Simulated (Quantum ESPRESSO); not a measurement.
# MgB2 (P6/mmm): functionals and potentials for phonons, part 2 of 4

How much do the vibrations of MgB2 (P6/mmm) move from one level of theory to another?

Quantum ESPRESSO 7.5; DFT LDA, scalar-relativistic, plane waves, PseudoDojo norm-conserving pseudopotentials.

So far. Step 2 (A first look): No gap opens on this mesh, so smearing is kept; the start stands at -7.3 GPa. Step 4 (Self-consistent run for the response): The cell stands at -0.032 GPa, close enough for phonons.

**5. Linear response at Γ**

At q = 0 one unit cell holds all displacements; symmetry groups them into irreducible representations that are solved one by one. With smeared occupations no response to a homogeneous field can be asked.

Input file ph.in:

```
phonons
 &inputph
    prefix='x',
    outdir='./tmp',
    fildyn='g.dyn',
    tr2_ph=1.0d-18,
    alpha_mix(1)=0.4,
    nmix_ph=8,
 /
0.000000000000 0.000000000000 0.000000000000
```

Command:

```
OMP_NUM_THREADS=1 mpirun -n 4 ph.x -nk 4 -in ph.in > ph.out
```

Output:

```text
[banners, grids, parts of the stress and lines that vanish by symmetry left out]
[banner, memory and clock lines left out]
Program PHONON v.7.5

     ./tmp/x.save/

     IMPORTANT: XC functional enforced from input :
     Exchange-correlation= PW
                           (   1   4   0   0   0   0   0)
     Any further DFT definition will be discarded
     Please, verify this is what you really want

     G-vector sticks info

     Reading collected, re-writing distributed wavefunctions in ./tmp/

     Number and degeneracy of irreps per q-point
       N         xq(1)         xq(2)         xq(3)   N irreps
       1   0.000000000   0.000000000   0.000000000       6
        1   2   1   1   2   2

     Calculation of q =    0.0000000   0.0000000   0.0000000

     phonons

     bravais-lattice index     =            4
     lattice parameter (alat)  =       5.7363  a.u.
     unit-cell volume          =     186.4737 (a.u.)^3
     number of atoms/cell      =            3
     number of atomic types    =            2
     kinetic-energy cut-off    =      84.0000  Ry
     charge density cut-off    =     336.0000  Ry
     convergence threshold     =      1.0E-18
     beta                      =       0.4000
     number of iterations used =            8
     Exchange-correlation= PW
                           (   1   4   0   0   0   0   0)

     celldm(1)=    5.73626  celldm(2)=    0.00000  celldm(3)=    1.14078
     celldm(4)=    0.00000  celldm(5)=    0.00000  celldm(6)=    0.00000

     crystal axes: (cart. coord. in units of alat)
               a(1) = (  1.0000  0.0000  0.0000 )
               a(2) = ( -0.5000  0.8660  0.0000 )
               a(3) = (  0.0000  0.0000  1.1408 )

     reciprocal axes: (cart. coord. in units 2 pi/alat)
               b(1) = (  1.0000  0.5774 -0.0000 )
               b(2) = (  0.0000  1.1547  0.0000 )
               b(3) = (  0.0000 -0.0000  0.8766 )

     Atoms inside the unit cell:

     Cartesian axes

     site n.  atom      mass           positions (alat units)
        1  Mg     24.3050   tau(    1) = (    0.00000    0.00000    0.00000  )
        2  B      10.8100   tau(    2) = (   -0.00000    0.57735    0.57039  )
        3  B      10.8100   tau(    3) = (    0.50000    0.28868    0.57039  )

     Computing dynamical matrix for
                    q = (   0.0000000   0.0000000   0.0000000 )

     25 Sym.Ops. (with q -> -q+G )

     G cutoff =  280.0511  (  19455 G-vectors)     FFT grid: ( 36, 36, 40)

     number of k points=   162  Marzari-Vanderbilt smearing, width (Ry)=  0.0200

     PseudoPot. # 1 for Mg read from file:
     ./pseudo/Mg.upf
     Pseudo is Norm-conserving, Zval = 10.0
     Using radial grid of 1510 points,  4 beta functions with:
                l(1) =   0
                l(2) =   0
                l(3) =   1
                l(4) =   1

     PseudoPot. # 2 for B  read from file:
     ./pseudo/B.upf
     Pseudo is Norm-conserving + core correction, Zval =  3.0
     Using radial grid of 1498 points,  4 beta functions with:
                l(1) =   0
                l(2) =   0
                l(3) =   1
                l(4) =   1

     Mode symmetry, D_6h(6/mmm) point group:

     Atomic displacements:
     There are    6 irreducible representations

     Representation     1      1 modes -  To be done

     Representation     2      2 modes -  To be done

     Representation     3      1 modes -  To be done

     Representation     4      1 modes -  To be done

     Representation     5      2 modes -  To be done

     Representation     6      2 modes -  To be done

     Alpha used in Ewald sum =   2.8000

     Representation #   1 mode #   1

     Self-consistent Calculation
      iter #   1   av.it.:   3.7
      thresh= 1.000E-02 alpha_mix =  0.400 |ddv_scf|^2 =  2.720E-08
      iter #   2   av.it.:   9.6
      thresh= 1.649E-05 alpha_mix =  0.400 |ddv_scf|^2 =  7.040E-09
      iter #   3   av.it.:   9.7
      thresh= 8.391E-06 alpha_mix =  0.400 |ddv_scf|^2 =  1.048E-10
      iter #   4   av.it.:   9.4
      thresh= 1.024E-06 alpha_mix =  0.400 |ddv_scf|^2 =  6.547E-13
      iter #   5   av.it.:  10.0
      thresh= 8.091E-08 alpha_mix =  0.400 |ddv_scf|^2 =  3.101E-15
      iter #   6   av.it.:   9.3
      thresh= 5.569E-09 alpha_mix =  0.400 |ddv_scf|^2 =  3.120E-17
      iter #   7   av.it.:  10.0
      thresh= 5.586E-10 alpha_mix =  0.400 |ddv_scf|^2 =  8.284E-20

     End of self-consistent calculation

     Convergence has been achieved

     Representation #   2 modes #   2   3

     Self-consistent Calculation
      iter #   1   av.it.:   5.0
      thresh= 1.000E-02 alpha_mix =  0.400 |ddv_scf|^2 =  1.949E-07
      iter #   2   av.it.:  10.5
      thresh= 4.415E-05 alpha_mix =  0.400 |ddv_scf|^2 =  2.376E-08
      iter #   3   av.it.:  11.2
      thresh= 1.541E-05 alpha_mix =  0.400 |ddv_scf|^2 =  9.308E-11
      iter #   4   av.it.:  10.8
      thresh= 9.648E-07 alpha_mix =  0.400 |ddv_scf|^2 =  6.664E-13
      iter #   5   av.it.:  11.1
      thresh= 8.163E-08 alpha_mix =  0.400 |ddv_scf|^2 =  4.344E-14
      iter #   6   av.it.:  11.8
      thresh= 2.084E-08 alpha_mix =  0.400 |ddv_scf|^2 =  1.024E-16
      iter #   7   av.it.:  11.6
      thresh= 1.012E-09 alpha_mix =  0.400 |ddv_scf|^2 =  1.703E-17
[...]
End of self-consistent calculation

     Convergence has been achieved

     Representation #   3 mode #   4

     Self-consistent Calculation
[...]
End of self-consistent calculation

     Convergence has been achieved

     Representation #   4 mode #   5

     Self-consistent Calculation
[...]
End of self-consistent calculation

     Convergence has been achieved

     Representation #   5 modes #   6   7

     Self-consistent Calculation
[...]
End of self-consistent calculation

     Convergence has been achieved

     Representation #   6 modes #   8   9

     Self-consistent Calculation
[...]
iter #   3   av.it.:  12.2
      thresh= 1.127E-04 alpha_mix =  0.400 |ddv_scf|^2 =  4.981E-09
      iter #   4   av.it.:  12.3
      thresh= 7.058E-06 alpha_mix =  0.400 |ddv_scf|^2 =  2.558E-11
      iter #   5   av.it.:  11.2
      thresh= 5.058E-07 alpha_mix =  0.400 |ddv_scf|^2 =  6.816E-12
      iter #   6   av.it.:  11.9
      thresh= 2.611E-07 alpha_mix =  0.400 |ddv_scf|^2 =  5.013E-15
      iter #   7   av.it.:  12.4
      thresh= 7.080E-09 alpha_mix =  0.400 |ddv_scf|^2 =  4.427E-16
      iter #   8   av.it.:  12.6
      thresh= 2.104E-09 alpha_mix =  0.400 |ddv_scf|^2 =  3.465E-18
      iter #   9   av.it.:  12.7
      thresh= 1.861E-10 alpha_mix =  0.400 |ddv_scf|^2 =  5.374E-21

     End of self-consistent calculation

     Convergence has been achieved

     Number of q in the star =    1
     List of q in the star:
          1   0.000000000   0.000000000   0.000000000

     Diagonalizing the dynamical matrix

     q = (    0.000000000   0.000000000   0.000000000 )

 **************************************************************************
     freq (    1) =       0.182335 [THz] =       6.082033 [cm-1]
     freq (    2) =       0.182335 [THz] =       6.082033 [cm-1]
     freq (    3) =       0.410815 [THz] =      13.703313 [cm-1]
     freq (    4) =      10.375938 [THz] =     346.104029 [cm-1]
     freq (    5) =      10.375938 [THz] =     346.104029 [cm-1]
     freq (    6) =      12.474356 [THz] =     416.099712 [cm-1]
     freq (    7) =      18.038470 [THz] =     601.698603 [cm-1]
     freq (    8) =      18.038470 [THz] =     601.698603 [cm-1]
     freq (    9) =      21.188455 [THz] =     706.770794 [cm-1]
 **************************************************************************

     Mode symmetry, D_6h(6/mmm) point group:

     freq (   1-   2) =          6.1  [cm-1]   --> E_1u            I
     freq (   3-   3) =         13.7  [cm-1]   --> A_2u            I
     freq (   4-   5) =        346.1  [cm-1]   --> E_1u            I
     freq (   6-   6) =        416.1  [cm-1]   --> A_2u            I
     freq (   7-   8) =        601.7  [cm-1]   --> E_2g            R
     freq (   9-   9) =        706.8  [cm-1]   --> B_1g
```

Elapsed: 5.7 min, on 4 MPI ranks of Intel Xeon at 2.70GHz, shared host; 23 min of CPU time.

Read from the output:

```
largest acoustic frequency at the zone centre before the sum rule : 13.7 cm⁻¹
highest optical zone-centre mode (no LO-TO term)                  : 706.8 cm⁻¹
lowest optical zone-centre mode                                   : 346.1 cm⁻¹
```

The acoustic modes at Γ come out as far as 13.7 cm⁻¹ from zero, where they should vanish, a sizeable error of basis and grid.

**6. Zone-centre analysis**

A rigid shift of the crystal must cost nothing, but grids and finite bases break this; the acoustic sum rule is imposed before the matrix is diagonalised again.

Input file dynmat.in:

```
 &input
    fildyn='g.dyn',
    asr='crystal',
    fileig='dynmat.eig',
 /
```

Command:

```
dynmat.x -in dynmat.in > dynmat.out
```

Output:

```text
[banner, memory and clock lines left out]
Program DYNMAT v.7.5

     Reading Dynamical Matrix from file g.dyn
     ...Force constants read
     ...epsilon and Z* not read (not found on file)
     Acoustic Sum Rule: || Z*(ASR) - Z*(orig)|| =    0.000000E+00
     Acoustic Sum Rule: ||dyn(ASR) - dyn(orig)||=    5.061197E-04
     A direction for q was not specified:TO-LO splitting will be absent

     Polarizability (A^3 units)
     multiply by 1.000000 for Clausius-Mossotti correction
         0.000000    0.000000    0.000000
         0.000000    0.000000    0.000000
         0.000000    0.000000    0.000000

     IR activities are in (D/A)^2/amu units

# mode   [cm-1]    [THz]      IR
    1     -0.00   -0.0000    0.0000
    2      0.00    0.0000    0.0000
    3      0.00    0.0000    0.0000
    4    346.15   10.3775    0.0000
    5    346.15   10.3775    0.0000
    6    416.30   12.4804    0.0000
    7    601.70   18.0385    0.0000
    8    601.70   18.0385    0.0000
    9    706.77   21.1885    0.0000

[end of the log left out, with the tail of the file of modes that dynmat.x writes under the same name]
```

Run time: 0.67 s. Hardware: 1 thread.

Unit eigenvectors of the mass-weighted matrix after the sum rule; no LO-TO term. Modes at Γ, with each element's share of the kinetic energy:

```
mode  frequency (cm⁻¹)  symmetry  Mg %  B %
   1               0.0  acoustic    53   47
   2               0.0  acoustic    53   47
   3               0.0  acoustic    53   47
   4             346.2       E1u    47   53
   5             346.2       E1u    47   53
   6             416.3       A2u    47   53
   7             601.7       E2g     0  100
   8             601.7       E2g     0  100
   9             706.8       B1g     0  100
```

Displacements in mode 4 (346.2 cm⁻¹), the largest set to 1:
```
Mg1  0.89  0.41  0.00
B2  -1.00 -0.46  0.00
B3  -1.00 -0.46  0.00
```

Displacements in mode 7 (601.7 cm⁻¹), the largest set to 1:
```
Mg1  0.00  0.00  0.00
B2   1.00 -0.22  0.00
B3  -1.00  0.22  0.00
```

The rule moves no optical mode by more than 0.3 cm⁻¹.

**7. Relaxation, PBE, PseudoDojo NC**

Each level has its own equilibrium cell, and frequencies belong to that cell.

The potential files change with the level, under the same file names as before.

This step: DFT PBE, scalar-relativistic, plane waves, PseudoDojo norm-conserving pseudopotentials (Quantum ESPRESSO 7.5).

Input file relax.in:

```
 &control
    calculation='vc-relax',
    prefix='x',
    outdir='./tmp',
    pseudo_dir='./pseudo',
    tprnfor=.true.,
    tstress=.true.,
    forc_conv_thr=2.0d-05,
    etot_conv_thr=1.0d-07,
    nstep=40,
 /
 &system
    ibrav=4,
    celldm(1)=5.7362607,
    celldm(3)=1.14077609,
    nat=3,
    ntyp=2,
    ecutwfc=101,
    occupations='smearing',
    smearing='mv',
    degauss=0.02,
 /
 &electrons
    conv_thr=1.0d-11,
    mixing_beta=0.7,
    electron_maxstep=100,
 /
 &ions
 /
 &cell
    press_conv_thr=0.2,
 /
ATOMIC_SPECIES
 Mg     24.3050  Mg.upf
 B      10.8100  B.upf
ATOMIC_POSITIONS crystal
 Mg     0.000000000   0.000000000   0.000000000
 B      0.333333333   0.666666667   0.500000000
 B      0.666666667   0.333333333   0.500000000
K_POINTS automatic
 15 15 10 0 0 0
```

Command:

```
OMP_NUM_THREADS=1 mpirun -n 4 pw.x -nk 4 -in relax.in > relax.out
```

Output:

```text
[banners, grids, parts of the stress and lines that vanish by symmetry left out]
[banner, memory and clock lines left out]
Program PWSCF v.7.5

[...]
kinetic-energy cutoff     =     101.0000  Ry
     charge density cutoff     =     404.0000  Ry
     scf convergence threshold =      1.0E-11
[...]
energy convergence thresh.=      1.0E-07
     force convergence thresh. =      2.0E-05
     press convergence thresh. =      2.0E-01
     Exchange-correlation= PBE
                           (   1   4   3   4   0   0   0)
[...]
24 Sym. Ops., with inversion, found
[...]
number of k points=   162  Marzari-Vanderbilt smearing, width (Ry)=  0.0200
[...]
End of self-consistent calculation
[...]
the Fermi energy is     9.6962 ev
!    total energy              =    -130.58178172 Ry
[...]
number of k points=   162  Marzari-Vanderbilt smearing, width (Ry)=  0.0200
[...]
c_bands:  1 eigenvalues not converged
     c_bands:  1 eigenvalues not converged
     c_bands:  1 eigenvalues not converged
     c_bands:  1 eigenvalues not converged
     c_bands:  1 eigenvalues not converged
     c_bands:  1 eigenvalues not converged
     c_bands:  1 eigenvalues not converged
[...]
End of self-consistent calculation
[...]
the Fermi energy is     9.2030 ev
!    total energy              =    -130.58369440 Ry
[...]
convergence has been achieved in  10 iterations
[...]
atom    1 type  1   force =    -0.00000000    0.00000000   -0.00000000
     atom    2 type  2   force =     0.00000000    0.00000000    0.00000000
     atom    3 type  2   force =    -0.00000000   -0.00000000    0.00000000
     Total force =     0.000000     Total SCF correction =     0.000000
[...]
total   stress  (Ry/bohr**3)                   (kbar)     P=       -0.01
[...]
XML data file, charge density, pseudopotentials, collected wavefunctions
```

Elapsed: 2.1 min, on 4 MPI ranks; 8.4 min of CPU time.

Relaxation path:

```
step  energy less that of the first step (eV)  largest force (eV/Å)  pressure (GPa)  volume (Å³)
   1                                   0.0000                0.0000            6.94        27.63
   2                                  -0.0241                0.0000            1.05        28.62
   3                                  -0.0255                0.0000            0.08        28.83
   4                                  -0.0259                0.0000           -0.12        28.90
   5                                  -0.0259                0.0000           -0.04        28.89
   6                                  -0.0259                0.0000            0.00        28.88
   7                                  -0.0260                0.0000            0.00        28.88
```

```
conventional cell, symmetrised  before  after  change
                         a (Å)   3.035  3.073  +1.2 %
                         b (Å)   3.035  3.073  +1.2 %
                         c (Å)   3.463  3.532  +2.0 %
              volume (Å³/atom)    9.21   9.63  +4.5 %
```

The relaxed structure:

```
Mg B
1.0
     3.07284    0.00000    0.00000
    -1.53642    2.66116    0.00000
     0.00000    0.00000    3.53198
Mg B
1 2
Direct
  0.00000 0.00000 0.00000
  0.33333 0.66667 0.50000
  0.66667 0.33333 0.50000
```

Read from the output:

```
volume per atom : 9.627 Å³
pressure        : -0.001333 GPa
```

The volume changes by +4.5 % from the cell with which this run began.

**8. Ground state, PBE, PseudoDojo NC**

Input file scf.in:

```
 &control
    calculation='scf',
    prefix='x',
    outdir='./tmp',
    pseudo_dir='./pseudo',
    tprnfor=.true.,
    tstress=.true.,
 /
 &system
    ibrav=4,
    celldm(1)=5.80682602,
    celldm(3)=1.14942018,
    nat=3,
    ntyp=2,
    ecutwfc=84.0,
    occupations='smearing',
    smearing='mv',
    degauss=0.02,
 /
 &electrons
    conv_thr=1.0d-12,
    mixing_beta=0.7,
    electron_maxstep=100,
 /
ATOMIC_SPECIES
 Mg     24.3050  Mg.upf
 B      10.8100  B.upf
ATOMIC_POSITIONS crystal
 Mg     0.000000000   0.000000000   0.000000000
 B      0.333333333   0.666666667   0.500000000
 B      0.666666667   0.333333333   0.500000000
K_POINTS automatic
 15 15 10 0 0 0
```

Command:

```
OMP_NUM_THREADS=1 mpirun -n 4 pw.x -nk 4 -in scf.in > scf.out
```

Output:

```text
[banners, grids, parts of the stress and lines that vanish by symmetry left out]
[banner, memory and clock lines left out]
Program PWSCF v.7.5

[...]
kinetic-energy cutoff     =      84.0000  Ry
     charge density cutoff     =     336.0000  Ry
     scf convergence threshold =      1.0E-12
[...]
Exchange-correlation= PBE
                           (   1   4   3   4   0   0   0)
[...]
24 Sym. Ops., with inversion, found
[...]
number of k points=   162  Marzari-Vanderbilt smearing, width (Ry)=  0.0200
[...]
End of self-consistent calculation
[...]
the Fermi energy is     9.2031 ev
!    total energy              =    -130.58364616 Ry
[...]
convergence has been achieved in   9 iterations
[...]
atom    1 type  1   force =     0.00000000    0.00000000    0.00000000
     atom    2 type  2   force =     0.00000000   -0.00000000    0.00000000
     atom    3 type  2   force =    -0.00000000    0.00000000    0.00000000
     Total force =     0.000000     Total SCF correction =     0.000000
[...]
total   stress  (Ry/bohr**3)                   (kbar)     P=       -0.12
[...]
XML data file, charge density, pseudopotentials, collected wavefunctions
```

It took 14 s on 4 MPI ranks; 56 s of CPU time.

Read from the output:

```
pressure : -0.01133 GPa
```

**9. Zone-centre response, PBE, PseudoDojo NC**

It starts from a fresh copy of the ground state of step 8.

ph.in is that of step 5.

Command:

```
OMP_NUM_THREADS=1 mpirun -n 4 ph.x -nk 4 -in ph.in > ph.out
```

Output:

```text
[banners, grids, parts of the stress and lines that vanish by symmetry left out]
[banner, memory and clock lines left out]
Program PHONON v.7.5

[...]
Exchange-correlation= PBE
                           (   1   4   3   4   0   0   0)
[...]
kinetic-energy cut-off    =      84.0000  Ry
     charge density cut-off    =     336.0000  Ry
     convergence threshold     =      1.0E-18
[...]
Exchange-correlation= PBE
                           (   1   4   3   4   0   0   0)
[...]
q = (   0.0000000   0.0000000   0.0000000 )
     25 Sym.Ops. (with q -> -q+G )
     G cutoff =  286.9837  (  20259 G-vectors)     FFT grid: ( 36, 36, 40)
     number of k points=   162  Marzari-Vanderbilt smearing, width (Ry)=  0.0200
[...]
Mode symmetry, D_6h(6/mmm) point group:
[...]
Representation #   1 mode #   1
[...]
End of self-consistent calculation
     Convergence has been achieved
     Representation #   2 modes #   2   3
[...]
Convergence has been achieved
     Representation #   6 modes #   8   9
[...]
End of self-consistent calculation
     Convergence has been achieved
[...]
q = (    0.000000000   0.000000000   0.000000000 )
[...]
freq (    1) =       1.885076 [THz] =      62.879353 [cm-1]
     freq (    2) =       1.885076 [THz] =      62.879353 [cm-1]
     freq (    3) =       2.013418 [THz] =      67.160401 [cm-1]
     freq (    4) =      10.056642 [THz] =     335.453476 [cm-1]
     freq (    5) =      10.056642 [THz] =     335.453476 [cm-1]
     freq (    6) =      12.114820 [THz] =     404.106899 [cm-1]
     freq (    7) =      17.137885 [THz] =     571.658295 [cm-1]
     freq (    8) =      17.137885 [THz] =     571.658295 [cm-1]
     freq (    9) =      20.560291 [THz] =     685.817491 [cm-1]
[...]
Mode symmetry, D_6h(6/mmm) point group:
     freq (   1-   2) =         62.9  [cm-1]   --> E_1u            I
     freq (   3-   3) =         67.2  [cm-1]   --> A_2u            I
     freq (   4-   5) =        335.5  [cm-1]   --> E_1u            I
     freq (   6-   6) =        404.1  [cm-1]   --> A_2u            I
     freq (   7-   8) =        571.7  [cm-1]   --> E_2g            R
     freq (   9-   9) =        685.8  [cm-1]   --> B_1g
```

Wall time 5.1 min (4 MPI ranks).

Numbers from this step:

```
largest acoustic frequency at the zone centre before the sum rule : 67.16 cm⁻¹
highest optical zone-centre mode (no LO-TO term)                  : 685.8 cm⁻¹
lowest optical zone-centre mode                                   : 335.4 cm⁻¹
```

The acoustic modes at Γ come out as far as 67.2 cm⁻¹ from zero, where they should vanish, a sizeable error of basis and grid.

(Continued in part 3 of 4.)

[Host names and launcher messages were left out of these logs when they were recorded.]

[Logs are printed without paths, hosts, clocks, repeated set-up lines and the standing remarks that a program may print on its own settings, such as how far it seeks lower states.]

[Hosts, paths, dates, database ids (printed as entryN), source tags and the programs' standing remarks are cut or masked in the printed files.]
